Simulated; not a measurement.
## FeS2 (Marcasite): G0W0 on DFT+U starts

Aim: G0W0 for FeS2 (Marcasite) as the U on Fe d of the start is raised.

Main program and level: unnamed code; G0W0 on a series of starts, plane waves, PAW.

The database entry behind the starting cell differs from later determinations by our own check (an axis about 0.6 % short against later determinations), so it need not match the best structure at ambient conditions.

In doubt: one-shot GW on d or f shells is unsure, so the values of those runs are not to be relied on.

**1. The starting structure**

The structure is orthorhombic, space group Pnnm (No. 58). The conventional cell has a = 4.440 Å, b = 5.390 Å, c = 3.370 Å, α = 90.00°, β = 90.00°, γ = 90.00°. Nearest to Fe lie 6 S at 2.21 to 2.24 Å. Nearest to S lie 3 Fe at 2.21 to 2.24 Å and 1 S at 2.25 Å. Farther neighbours and most contacts between anions are not listed.

Coordinates:

```cif
data_structure
_symmetry_space_group_name_H-M 'Pnnm'
_symmetry_Int_Tables_number 58
_cell_length_a 4.4400
_cell_length_b 5.3900
_cell_length_c 3.3700
_cell_angle_alpha 90.000
_cell_angle_beta 90.000
_cell_angle_gamma 90.000
_cell_volume 80.65
loop_
_atom_site_label
_atom_site_type_symbol
_atom_site_symmetry_multiplicity
_atom_site_Wyckoff_symbol
_atom_site_fract_x
_atom_site_fract_y
_atom_site_fract_z
_atom_site_occupancy
Fe1 Fe 2 a 0.00000 0.00000 0.00000 1
S1 S 4 g 0.20300 0.37500 0.00000 1
```

The cell and positions come from the Crystallography Open Database and are kept as given unless a step says otherwise. The default PAW set here is soft_2. Its files were made with PBE.

**2. Start PBE**

G0W0 replaces the xc potential by the self-energy, built once from these orbitals. Only a window of levels is corrected, while the sums run over the empty bands that the input names.

This step: G0W0 on PBE, plane waves, PAW.

Contents of input.yaml:

```yaml
crystal:
  lattice:
    - [4.44, 0.0, 0.0]
    - [0.0, 5.39, 0.0]
    - [0.0, 0.0, 3.37]
  atoms:
    - { symbol: Fe, position: [0.0, 0.0, 0.0] }
    - { symbol: Fe, position: [0.5, 0.5, 0.5] }
    - { symbol: S, position: [0.203, 0.375, 0.0] }
    - { symbol: S, position: [0.297, 0.875, 0.5] }
    - { symbol: S, position: [0.797, 0.625, 0.0] }
    - { symbol: S, position: [0.703, 0.125, 0.5] }
kpoints:
  mp_grid: { grid: [4, 4, 4] }
hamiltonian:
  xc: pbe
scf:
  occupations: { method: fixed }
gw:
  n_empty_bands: 336
  ecut_chi: 150.0
  qp_bands: [v2, c2]
  qp_kpoints: band_edges
  screening: { model: contour_deformation }
```

Started as:

```bash
> dft run input.yaml --threads 2 --pin off --max-ram 92160MiB --backend cuda --events-out ev --progress --plain --runs-dir out --devices 1 --max-vram 13GiB  # rebuilt from the run's record
```

Numbers of over 12 decimals in the logs are rounded to 6 here.

What it wrote:

```text
GPUs: using 1 of 1 available (devices: 1).
Engine: dft, x86_64-unknown-linux-gnu
Pseudopotentials: kind: paw
Pseudopotential: Fe, paw, valence charge 16, recommended cutoff 420 eV (normal), Fe.paw
Pseudopotential: S, paw, valence charge 6, recommended cutoff 420 eV (normal), S.paw
Functional definition: PBE
  parameter kappa = 0.804
  parameter beta = 0.066725
  exchange = pbe_x(kappa = kappa, mu = beta*pi^2/3)
  correlation = pbe_c(beta = beta)
device memory: the entry about to start is reckoned to put 1.1 GiB on a device that reports 28.1 GiB free (of which the cap on the GPU budget leaves the run 13.0 GiB)
GPU FFT provider: cuFFT
GPU libraries: cuBLAS 13.8.2, cuFFT 12.4.0, cuSOLVER 12.3.4
Crystal: 6 atoms, lattice volume = 80.649 Å³
Basis set: ecut = 420 eV, 1587 PW (Γ)
Bands: 34, of which v1, the nominal top of the filled ones, is band 28 counted from 1 (27 counted from 0)
Symmetry: 8 space group operations
Space group: Pnnm (ITA 58), of the structure as read, at distance tolerance 4.3e-5 Å
k-points: 27 of 64
Non-local potential: Fe, projectors of the file, l = 0: 3, l = 1: 2, l = 2: 3, l = 3: 1
Non-local potential: S, projectors of the file, l = 0: 2, l = 1: 2, l = 2: 2
PAW form: soft (Blöchl's): semilocal exchange-correlation on the pseudo side does not see the compensation charge
PAW one-centre angular grid: Fe, 590 points (default); XC on 64 Gauss nodes
PAW one-centre angular grid: S, 110 points (default); XC on 64 Gauss nodes
Initial density: superposition of atomic densities (neutral atoms: chi_scale 0, normalization atom), corrected by the library's trained network
Initial wavefunctions: pseudopotential atomic-orbital guess
GPU buffer pool allocated for 28800 grid points (all kernels)
GPU transforms: local potential and band sums: pruned to the plane-wave sphere, on 30×40×24
Functional: x = pbe(κ = 0.804, μ = 0.219515), c = pbe(β = 0.066725)
SCF iter   1: F=—  HF=-12572.409331 eV  |F-HF|=—  |Δ(HF+E_count)|=         —  Δρ=6.38e-3  dr2=1.01e-2  ethr=1.77e-3  ⟨swp⟩=4.7  Hψ=3290  notcnv=0  defer=96
preconditioner: auto → Resta (q_TF=auto, 2.567 Å⁻¹)  ε∞=13.2  [insulator: Δε(μ)=0.919 eV  Ē_g=7.494 eV  n_scr=20 (ndim 8)  ℏωp=26.2 eV  f_vac=0.000  ε∞_Penn≈13.2]
SCF iter   2: F=—  HF=-12572.406074 eV  |F-HF|=—  |Δ(HF+E_count)|=   3.26e-3  Δρ=3.82e-3  dr2=5.13e-3  ethr=1.81e-5  ⟨swp⟩=2.0  Hψ=1714  notcnv=0  defer=108
SCF iter   3: F=—  HF=-12572.407394 eV  |F-HF|=—  |Δ(HF+E_count)|=   1.32e-3  Δρ=4.76e-3  dr2=1.64e-2  ethr=9.15e-6  ⟨swp⟩=2.6  Hψ=1649  notcnv=0  defer=107  recentre
SCF iter   4: F=—  HF=-12572.405796 eV  |F-HF|=—  |Δ(HF+E_count)|=   1.60e-3  Δρ=5.53e-4  dr2=1.03e-4  ethr=9.15e-6  ⟨swp⟩=2.0  Hψ=1234  notcnv=0  defer=107
SCF iter   5: F=—  HF=-12572.405807 eV  |F-HF|=—  |Δ(HF+E_count)|=   1.02e-5  Δρ=1.18e-4  dr2=7.96e-6  ethr=1.83e-7  ⟨swp⟩=2.4  Hψ=1363  notcnv=0  defer=66
SCF iter   6: F=—  HF=-12572.405809 eV  |F-HF|=—  |Δ(HF+E_count)|=   2.76e-6  Δρ=4.19e-5  dr2=1.18e-6  ethr=1.42e-8  ⟨swp⟩=2.3  Hψ=1388  notcnv=0  defer=54
SCF iter   7: F=—  HF=-12572.405810 eV  |F-HF|=—  |Δ(HF+E_count)|=   2.73e-7  Δρ=1.65e-5  dr2=1.84e-7  ethr=2.11e-9  ⟨swp⟩=2.1  Hψ=1314  notcnv=0  defer=54
SCF iter   8: F=-12572.405810 eV  HF=-12572.405810 eV  |F-HF|=1.80e-8  |Δ(HF+E_count)|=   3.41e-9  Δρ=5.64e-6  dr2=2.41e-8  ethr=1.79e-10  ⟨swp⟩=7.2  Hψ=2934  notcnv=0
SCF 1 converged in 8 iterations: F = -12572.405810 eV  dr2 = 2.41e-8
[...]
device memory: the entry about to start is reckoned to put 1.1 GiB (of the 1.2 GiB reckoned in all, the device holds 0.1 GiB already) on a device that reports 27.9 GiB free (of which the cap on the GPU budget leaves the run 12.9 GiB)
NSCF: frozen V_eff on 27 k-points, pencils in batches of 32, up to order 136
[...]
device memory: the entry about to start is reckoned to put 3.1 GiB on a device that reports 28.0 GiB free (of which the cap on the GPU budget leaves the run 13.0 GiB)
NSCF: frozen V_eff on 27 k-points
G₀W₀ screening: q 1/27
[... further progress lines ...]
SCF converged after 8 iterations
Free energy (F): -12572.405810 eV
Harris-Foulkes:  -12572.405810 eV  (|F-HF|=1.80e-8)
Internal energy: -12572.405810 eV  (E = F + TS)
E sigma→0 (E₀):  -12572.405810 eV
Fermi energy:    12.672436 eV
--- Per-component energies (eV) ---
  E_band       = -482.008170
  E_kinetic    = 1147.257213
  E_local      = -6145.371984  (includes V_loc(G=0)·N_el)
  E_nonlocal   = 540.289304
  E_hartree    = 2623.683702
  E_xc         = -630.494250
  E_vxc        = -662.422717  (∫ρ·V_xc dr)
  E_paw        = -5128.628538  (= ΣΔE_a)
  E_vpaw       = -609.143561  (= ΣTr[D̂ρ^β])
  E_aug_tail   = 0.001657  (compensation charges beyond the density's cutoff)
  E_ewald      = -4979.142911
  E_smearing   = -0.000000  (= −TS)
  E_closure    = -0.000000  (closes the sum)
  Σ components = -12572.405810   (vs F -12572.405810, Δ=0.00e0)
--- Band table (eV; the first three rows and the last of 27) ---
  k-point 0: bands = [... 24 lower, 11.7062, 11.8899, 11.9297, 12.1978, 13.8612, 14.1350, 15.3839, 15.7983, ... 2 higher]
  k-point 1: bands = [... 24 lower, 11.6880, 11.7314, 12.5250, 12.6426, 14.2956, 14.3127, 14.3644, 15.1967, ... 2 higher]
  k-point 2: bands = [... 24 lower, 11.7695, 11.7695, 12.2947, 12.2947, 14.2036, 14.2036, 14.4044, 14.4044, ... 2 higher]
  k-point 26: bands = [... 24 lower, 12.0627, 12.0627, 12.3398, 12.3398, 14.2799, 14.2799, 14.8167, 14.8167, ... 2 higher]
--- G₀W₀: contour deformation, 7 samples at zero and on the imaginary axis and 1 off it, 64 q-points, 336 empty bands' worth ---
  eigenvalues of the whole cell's RPA ε∞ on this k-mesh (on a slab, of 1 + 4πα/V) = 18.3474, 19.8833, 20.9953; static W/v taken at q = 0 is 0.051279
  gw.qp_kpoints: band_edges: 27 of 27 stored k-points solved, in 2 passes; an edge of the gap read off the rows below is read off those points alone
    ik  band        ε_KS         Σx   Σc(E_QP)       V_xc       Z   E_QP_lin       E_QP  E_QP is
     0    27     11.9297   -33.6359     5.0099   -29.2785  0.6369    12.5681    12.5822  root
     0    28     12.1978   -30.6452     2.8236   -28.4449  0.6618    12.8126    12.8211  root
     0    29     13.8612   -11.9170    -3.7422   -15.7135  0.7519    13.9156    13.9156  root
     0    30     14.1350   -25.5942    -3.8446   -30.2451  0.6696    14.9603    14.9413  root
     1    27     12.5250   -33.3325     5.0225   -28.8732  0.6558    13.0801    13.0882  root
     1    28     12.6426   -33.3415     5.4172   -28.4323  0.6594    13.1437    13.1506  root
     1    29     14.2956   -23.9911    -4.3652   -29.1018  0.6723    15.0590    15.0411  root
     1    30     14.3127   -20.1741    -2.8450   -23.5063  0.7035    14.8050    14.7999  root
     2    27     12.2947   -35.6144     6.4156   -29.8270  0.6338    12.9090    12.9229  root
     2    28     12.2947   -35.6144     6.4156   -29.8270  0.6338    12.9090    12.9229  root
     2    29     14.2036   -22.2337    -5.4624   -28.4408  0.6707    14.9700    14.9483  root
     2    30     14.2036   -22.2337    -5.4624   -28.4408  0.6707    14.9700    14.9483  root
     3    27     12.0897   -33.2909     4.8538   -29.0579  0.6451    12.6991    12.7105  root
     3    28     12.1944   -29.2969     3.8996   -25.7848  0.6726    12.5779    12.5819  root
[...]
25    30     14.3660   -21.4387    -3.7712   -25.8052  0.6896    14.9714    14.9614  root
    26    27     12.3398   -36.1909     6.6631   -30.1652  0.6331    12.9632    12.9772  root
    26    28     12.3398   -36.1909     6.6631   -30.1652  0.6331    12.9632    12.9772  root
    26    29     14.2799   -15.4653    -3.6574   -19.4272  0.7265    14.5863    14.5844  root
    26    30     14.2799   -15.4653    -3.6574   -19.4272  0.7265    14.5863    14.5844  root
```

Elapsed: 34 s, on 1 × NVIDIA H100 80GB HBM3 (shared by 6 runs) with 2 threads of AMD EPYC 7R13 (Zen 3), shared host; peak memory 1.8 GiB.

The column dr2 measures how far the density is from self-consistency, as an energy; F and HF (Harris–Foulkes) agree once it is small.

Numbers from this step:

- bands summed: 364
- RPA ε∞ on this mesh (eigenvalues): 18.35, 19.88, 21.00
- plane waves in the screening matrix: 345
- q-points in the mesh: 64
- G0W0 gap on the mesh: 0.7368 eV
- k of the valence top: 0.25, 0, 0.25
- k of the conduction bottom: 0, 0, 0
- starting gap on the mesh: 0.9024 eV
- Z at the valence top: 0.6628
- Z at the conduction bottom: 0.7519
- least direct G0W0 gap on the computed points: 1.094 eV

The gap on the mesh goes from 0.90 eV to 0.74 eV, a correction of −0.17 eV, though a band edge has moved to another state.

**3. Start PBE+U(Fe-d,1)**

A Hubbard term shifts the chosen shell in the start, and with it the screening and the orbitals.

This step: G0W0 on PBE+U, plane waves, PAW.

Edit input.yaml of step 2 so:

```diff
@@ -16,2 +16,3 @@
   xc: pbe
+  hubbard: { sites: [{ species: Fe, l: d, u_eff: 1.0 }] }
 scf:
```

What it wrote:

```text
Fe: projections on atomic orbitals take those of the free atom [Ne] 3s2 3p6 3d6 4s2, of charge +0.00 (hamiltonian.pseudopotentials.projection_atoms); the dataset's partial waves leave at most 1.1e-6 of an orbital's norm unspanned inside its sphere
S: projections on atomic orbitals take those of the free atom [Ne] 3s2 3p4, of charge +0.00 (hamiltonian.pseudopotentials.projection_atoms); the dataset's partial waves leave at most 1.6e-7 of an orbital's norm unspanned inside its sphere
GPUs: using 1 of 1 available (devices: 1).
[...]
GPU FFT provider: cuFFT
GPU libraries: cuBLAS 13.8.2, cuFFT 12.4.0, cuSOLVER 12.3.4
Crystal: 6 atoms, lattice volume = 80.649 Å³
Basis set: ecut = 420 eV, 1587 PW (Γ)
Bands: 34, of which v1, the nominal top of the filled ones, is band 28 counted from 1 (27 counted from 0)
Symmetry: 8 space group operations
[...]
k-points: 27 of 64
[...]
GPU buffer pool allocated for 28800 grid points (all kernels)
[...]
Occupation matrices written to <dir>
[...]
0    27     11.7150   -33.9697     5.1408   -29.6659  0.6465    12.5330    12.5521  root
     0    28     12.0877   -31.1674     3.0930   -28.8209  0.6709    12.8242    12.8342  root
     0    29     13.8511   -11.8236    -3.8031   -15.7067  0.7562    13.9312    13.9310  root
     0    30     14.1516   -24.9626    -4.3043   -30.1522  0.6781    15.0557    15.0368  root
     1    27     12.2928   -33.4259     4.9882   -29.1926  0.6657    13.0355    13.0477  root
     1    28     12.3954   -33.3445     5.4488   -28.5783  0.6704    13.0675    13.0780  root
     1    29     14.2444   -19.5477    -2.9100   -23.0160  0.7148    14.8078    14.8026  root
     1    30     14.3389   -23.5090    -4.7546   -29.0720  0.6801    15.1649    15.1473  root
[...]
26    27     12.0376   -36.4567     6.7230   -30.6061  0.6428    12.8879    12.9100  root
    26    28     12.0376   -36.4567     6.7230   -30.6061  0.6428    12.8879    12.9100  root
    26    29     14.2439   -15.0192    -3.7242   -19.0922  0.7350    14.5947    14.5927  root
    26    30     14.2439   -15.0192    -3.7242   -19.0922  0.7350    14.5947    14.5927  root
[key lines of the parts left out:]
SCF converged after 11 iterations
Free energy (F): -12570.728490 eV
Fermi energy:    12.483974 eV
```

Run time: 23 s. Hardware: 1 × NVIDIA H100 80GB HBM3 (shared by 6 runs) with 2 threads; peak memory 1.9 GiB; 31 s of CPU time.

This step gave:

```yaml
bands_summed: 364
rpa_eps_infinity_on_this_mesh_eigenvalues: 15.26, 17.16, 18.18
plane_waves_in_the_screening_matrix: 345
q_points_in_the_mesh: 64
g0w0_gap_on_the_mesh: 0.8280 eV
k_of_the_valence_top: 0.25, 0, 0.25
k_of_the_conduction_bottom: 0, 0, 0
starting_gap_on_the_mesh: 1.190 eV
z_at_the_valence_top: 0.6741
z_at_the_conduction_bottom: 0.7562
least_direct_g0w0_gap_on_the_computed_points: 1.097 eV
```

Against the run with 4×4×4 mesh, 336 empty bands, screening to 150 eV on PBE, the gap moves by +0.09 eV, while the start moved by +0.29 eV.

**4. Start PBE+U(Fe-d,2)**

Edit input.yaml of step 3 so:

```diff
@@ -16,3 +16,3 @@
   xc: pbe
-  hubbard: { sites: [{ species: Fe, l: d, u_eff: 1.0 }] }
+  hubbard: { sites: [{ species: Fe, l: d, u_eff: 2.0 }] }
 scf:
```

What it wrote:

```text
[...]
GPUs: using 1 of 1 available (devices: 1).
[...]
GPU FFT provider: cuFFT
GPU libraries: cuBLAS 13.8.2, cuFFT 12.4.0, cuSOLVER 12.3.4
Crystal: 6 atoms, lattice volume = 80.649 Å³
Basis set: ecut = 420 eV, 1587 PW (Γ)
Bands: 34, of which v1, the nominal top of the filled ones, is band 28 counted from 1 (27 counted from 0)
Symmetry: 8 space group operations
[...]
k-points: 27 of 64
[...]
1    30     14.4107   -22.9910    -5.1599   -28.9958  0.6869    15.2722    15.2556  root
[...]
26    27     11.7060   -36.6351     6.7265   -31.0252  0.6517    12.7910    12.8226  root
    26    28     11.7060   -36.6351     6.7265   -31.0252  0.6517    12.7910    12.8226  root
    26    29     14.2080   -14.5751    -3.7985   -18.7654  0.7428    14.6019    14.5996  root
    26    30     14.2080   -14.5751    -3.7985   -18.7654  0.7428    14.6019    14.5996  root
[key lines of the parts left out:]
SCF converged after 11 iterations
Free energy (F): -12569.129090 eV
Fermi energy:    12.363204 eV
```

It took 28 s on 1 × NVIDIA H100 80GB HBM3 (shared by 6 runs) with 2 threads; peak memory 1.9 GiB.

Numbers from this step:

```
bands summed                                 : 364
RPA ε∞ on this mesh (eigenvalues)            : 13.12, 14.97, 15.98
plane waves in the screening matrix          : 345
G0W0 gap on the mesh                         : 0.9597 eV
k of the valence top                         : 0.25, 0, 0.25
k of the conduction bottom                   : 0, 0, 0
starting gap on the mesh                     : 1.362 eV
least direct G0W0 gap on the computed points : 1.118 eV
```

Against the run with 4×4×4 mesh, 336 empty bands, screening to 150 eV on PBE+U(Fe-d,1), the gap moves by +0.13 eV, while the start moved by +0.17 eV.

**5. Start PBE+U(Fe-d,5)**

Edit input.yaml of step 4 so:

```diff
@@ -16,3 +16,3 @@
   xc: pbe
-  hubbard: { sites: [{ species: Fe, l: d, u_eff: 2.0 }] }
+  hubbard: { sites: [{ species: Fe, l: d, u_eff: 5.0 }] }
 scf:
```

What it wrote:

```text
[...]
GPUs: using 1 of 1 available (devices: 1).
[...]
GPU FFT provider: cuFFT
GPU libraries: cuBLAS 13.8.2, cuFFT 12.4.0, cuSOLVER 12.3.4
Crystal: 6 atoms, lattice volume = 80.649 Å³
Basis set: ecut = 420 eV, 1587 PW (Γ)
Bands: 34, of which v1, the nominal top of the filled ones, is band 28 counted from 1 (27 counted from 0)
Symmetry: 8 space group operations
[...]
k-points: 27 of 64
[...]
1    30     14.5461   -17.7471    -4.5923   -22.9729  0.7357    15.1850    15.1795  root
[...]
26    27     10.7454   -28.6679     4.0523   -25.5573  0.7168    11.6742    11.6872  root
    26    28     10.7454   -28.6679     4.0523   -25.5573  0.7168    11.6742    11.6872  root
    26    29     14.1172   -13.3262    -4.0351   -17.8620  0.7620    14.6208    14.6179  root
    26    30     14.1172   -13.3262    -4.0351   -17.8620  0.7620    14.6208    14.6179  root
[key lines of the parts left out:]
SCF converged after 11 iterations
Free energy (F): -12564.840214 eV
Fermi energy:    12.073146 eV
```

Run time: 26 s. Hardware: 1 × NVIDIA H100 80GB HBM3 (shared by 6 runs) with 2 threads; peak memory 1.9 GiB.

This step gave:

| Property | Result |
| --- | --- |
| bands summed | 364 |
| RPA ε∞ on this mesh (eigenvalues) | 9.511, 10.74, 11.71 |
| plane waves in the screening matrix | 345 |
| G0W0 gap on the mesh | 1.346 eV |
| k of the valence top | 0, 0, 0 |
| k of the conduction bottom | 0, 0.25, 0 |
| starting gap on the mesh | 1.596 eV |
| least direct G0W0 gap on the computed points | 1.382 eV |

Against the run with 4×4×4 mesh, 336 empty bands, screening to 150 eV on PBE+U(Fe-d,2), the gap moves by +0.39 eV, while the start moved by +0.23 eV.

**6. The series**

All with 4×4×4 mesh, 336 empty bands, screening to 150 eV. Times are wall times on 1 × NVIDIA H100 80GB HBM3 (shared by 6 runs) with 2 threads of AMD EPYC 7R13 (Zen 3), shared host, good to a factor of about two.

```csv
U on Fe d (eV),starting gap (eV),G0W0 gap (eV),shift (eV),mean RPA ε∞,time
0,0.90,0.74,−0.17,19.74,34 s
1,1.19,0.83,−0.36,16.87,23 s
2,1.36,0.96,−0.40,14.69,28 s
5,1.60,1.35,−0.25,10.65,26 s
```

**7. Summary of results**

```yaml
pbe: start 0.90 eV, G0W0 0.74 eV
pbe_u_fe_d_1: start 1.19 eV, G0W0 0.83 eV
pbe_u_fe_d_2: start 1.36 eV, G0W0 0.96 eV
pbe_u_fe_d_5: start 1.60 eV, G0W0 1.35 eV
known_limits: not at the basis limit; no spin polarisation; d states lean on the start; coarse k mesh
```

In words: From 0 to 5 eV the starting gap changes by +0.69 eV and the G0W0 gap by +0.61 eV, while the mean ε∞ goes from 19.74 to 10.65. Bands and cutoff are finite, so the gap is not at the basis limit. The miss can reach some tenths of an eV and take either sign; the mesh is an error of its own. The 4×4×4 mesh is coarse for this cell (its supercell is 13 Å along the shortest edge). The RPA ε∞ on it, from the PBE start, is 18.35, 19.88 and 21.00; such meshes misread the long-range screening, most where the gap is narrow. The runs have no spin polarisation. For a closed low-spin shell that is the natural state; where a d or f shell is open it is a constraint, and the gap is then not the crystal's own. With d states at the gap, one-shot GW leans hard on its start.

[Paths, hosts, dates, memory and timing lines, banners, echoed tables and standing remarks are left out of the program output.]

[Logs are printed without paths, hosts, clocks, repeated set-up lines and the standing remarks that a program may print on its own settings, such as how far it seeks lower states.]

[Runs of the session that timed out or met a known fault of the program may be left out.]

[Cells called generated may have been cut or substituted from an entry of the Crystallography Open Database or the Materials Project.]

[Hosts, paths, dates, database ids (printed as entryN), source tags and the programs' standing remarks are cut or masked in the printed files.]
